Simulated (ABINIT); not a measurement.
BaMg2Sb2 (P-3m1), treated twice.

```
Ba Mg Sb
1.0
     4.77000    0.00000    0.00000
    -2.38500    4.13094    0.00000
     0.00000    0.00000    8.10000
Ba Mg Sb
1 2 2
Direct
  0.00000 0.00000 0.00000
  0.33333 0.66667 0.62470
  0.66667 0.33333 0.37530
  0.33333 0.66667 0.26800
  0.66667 0.33333 0.73200
```

The cell and positions come from the Crystallography Open Database and are kept as given unless a step says otherwise. Spin-orbit coupling is left out unless a run names it.

The first (ABINIT, G0W0 on LDA, norm-conserving files, 3×3×1 mesh, 143 bands, screening to 106.1 eV, Godby-Needs plasmon pole) moved the gap on the mesh from 1.04 eV to 1.35 eV.

Question: What gap does the second give (ABINIT, evGW0 on LDA, norm-conserving files, 3×3×1 mesh, 143 bands, screening to 106.1 eV, Godby-Needs plasmon pole, carried to self-consistency)?

1.40 eV, that is +0.05 eV from the first. Updating the levels in G widens the gap a little.

A denser mesh or path gives a starting gap of 0.78 eV: the GW mesh misses a band edge, so its gaps are not the fundamental one.

The 3×3×1 mesh is coarse for this cell, which bears on the long-range parts of exchange and screening.

Measured cost of this study's runs, whether or not they are used above (ABINIT, LDA, BaMg2Sb2, 5 atoms, cutoff 40 Ha), on shared hosts:

| run | k-mesh | bands | screening cutoff | frequencies | hardware | runs | wall time |
| --- | --- | --- | --- | --- | --- | --- | --- |
| SCF | 6×6×4 | – | – | – | 4 MPI ranks of Intel Xeon Platinum 8259CL at 2.50GHz (Skylake/Cascade Lake) | 1 | 5.4 min |
| states at fixed density | 3×3×1 | 157 | – | – | 3 MPI ranks of Intel Xeon Platinum 8259CL at 2.50GHz (Skylake/Cascade Lake) | 1 | 2.5 min |
| screening | 3×3×1 | 143 | 3.9 Ha | plasmon pole | 4 MPI ranks of Intel Xeon Platinum 8259CL at 2.50GHz (Skylake/Cascade Lake) | 1 | 99 s |
| G0W0 self-energy | 3×3×1 | 143 | 3.9 Ha | plasmon pole | 4 MPI ranks of Intel Xeon Platinum 8259CL at 2.50GHz (Skylake/Cascade Lake) | 1 | 32 s |
| evGW0 self-energy, one cycle | 3×3×1 | 143 | 3.9 Ha | plasmon pole | 4 MPI ranks of Intel Xeon Platinum 8259CL at 2.50GHz (Skylake/Cascade Lake) | 3 | 1.8 to 2 min each |

Each time is that of one step. Some steps read the files of earlier runs, which need not all be listed here.

[Paths, hosts, dates, memory and timing lines, banners, echoed tables and standing remarks are left out of the program output.]

[Logs are printed without paths, hosts, clocks, repeated set-up lines and the standing remarks that a program may print on its own settings, such as how far it seeks lower states.]

[Runs of the session that timed out or met a known fault of the program may be left out.]

[Hosts, paths, dates, database ids (printed as entryN), source tags and the programs' standing remarks are cut or masked in the printed files.]

[G0W0 gaps are taken among the corrected bands and points alone; a level outside them can change the order at an edge.]

[Where the unnamed code stands beside ABINIT at settings called matched, ABINIT's density can come from a denser mesh and the files from another edition; pairs whose starting gaps differed by over 0.03 eV were left out, so agreement reads better than it is.]
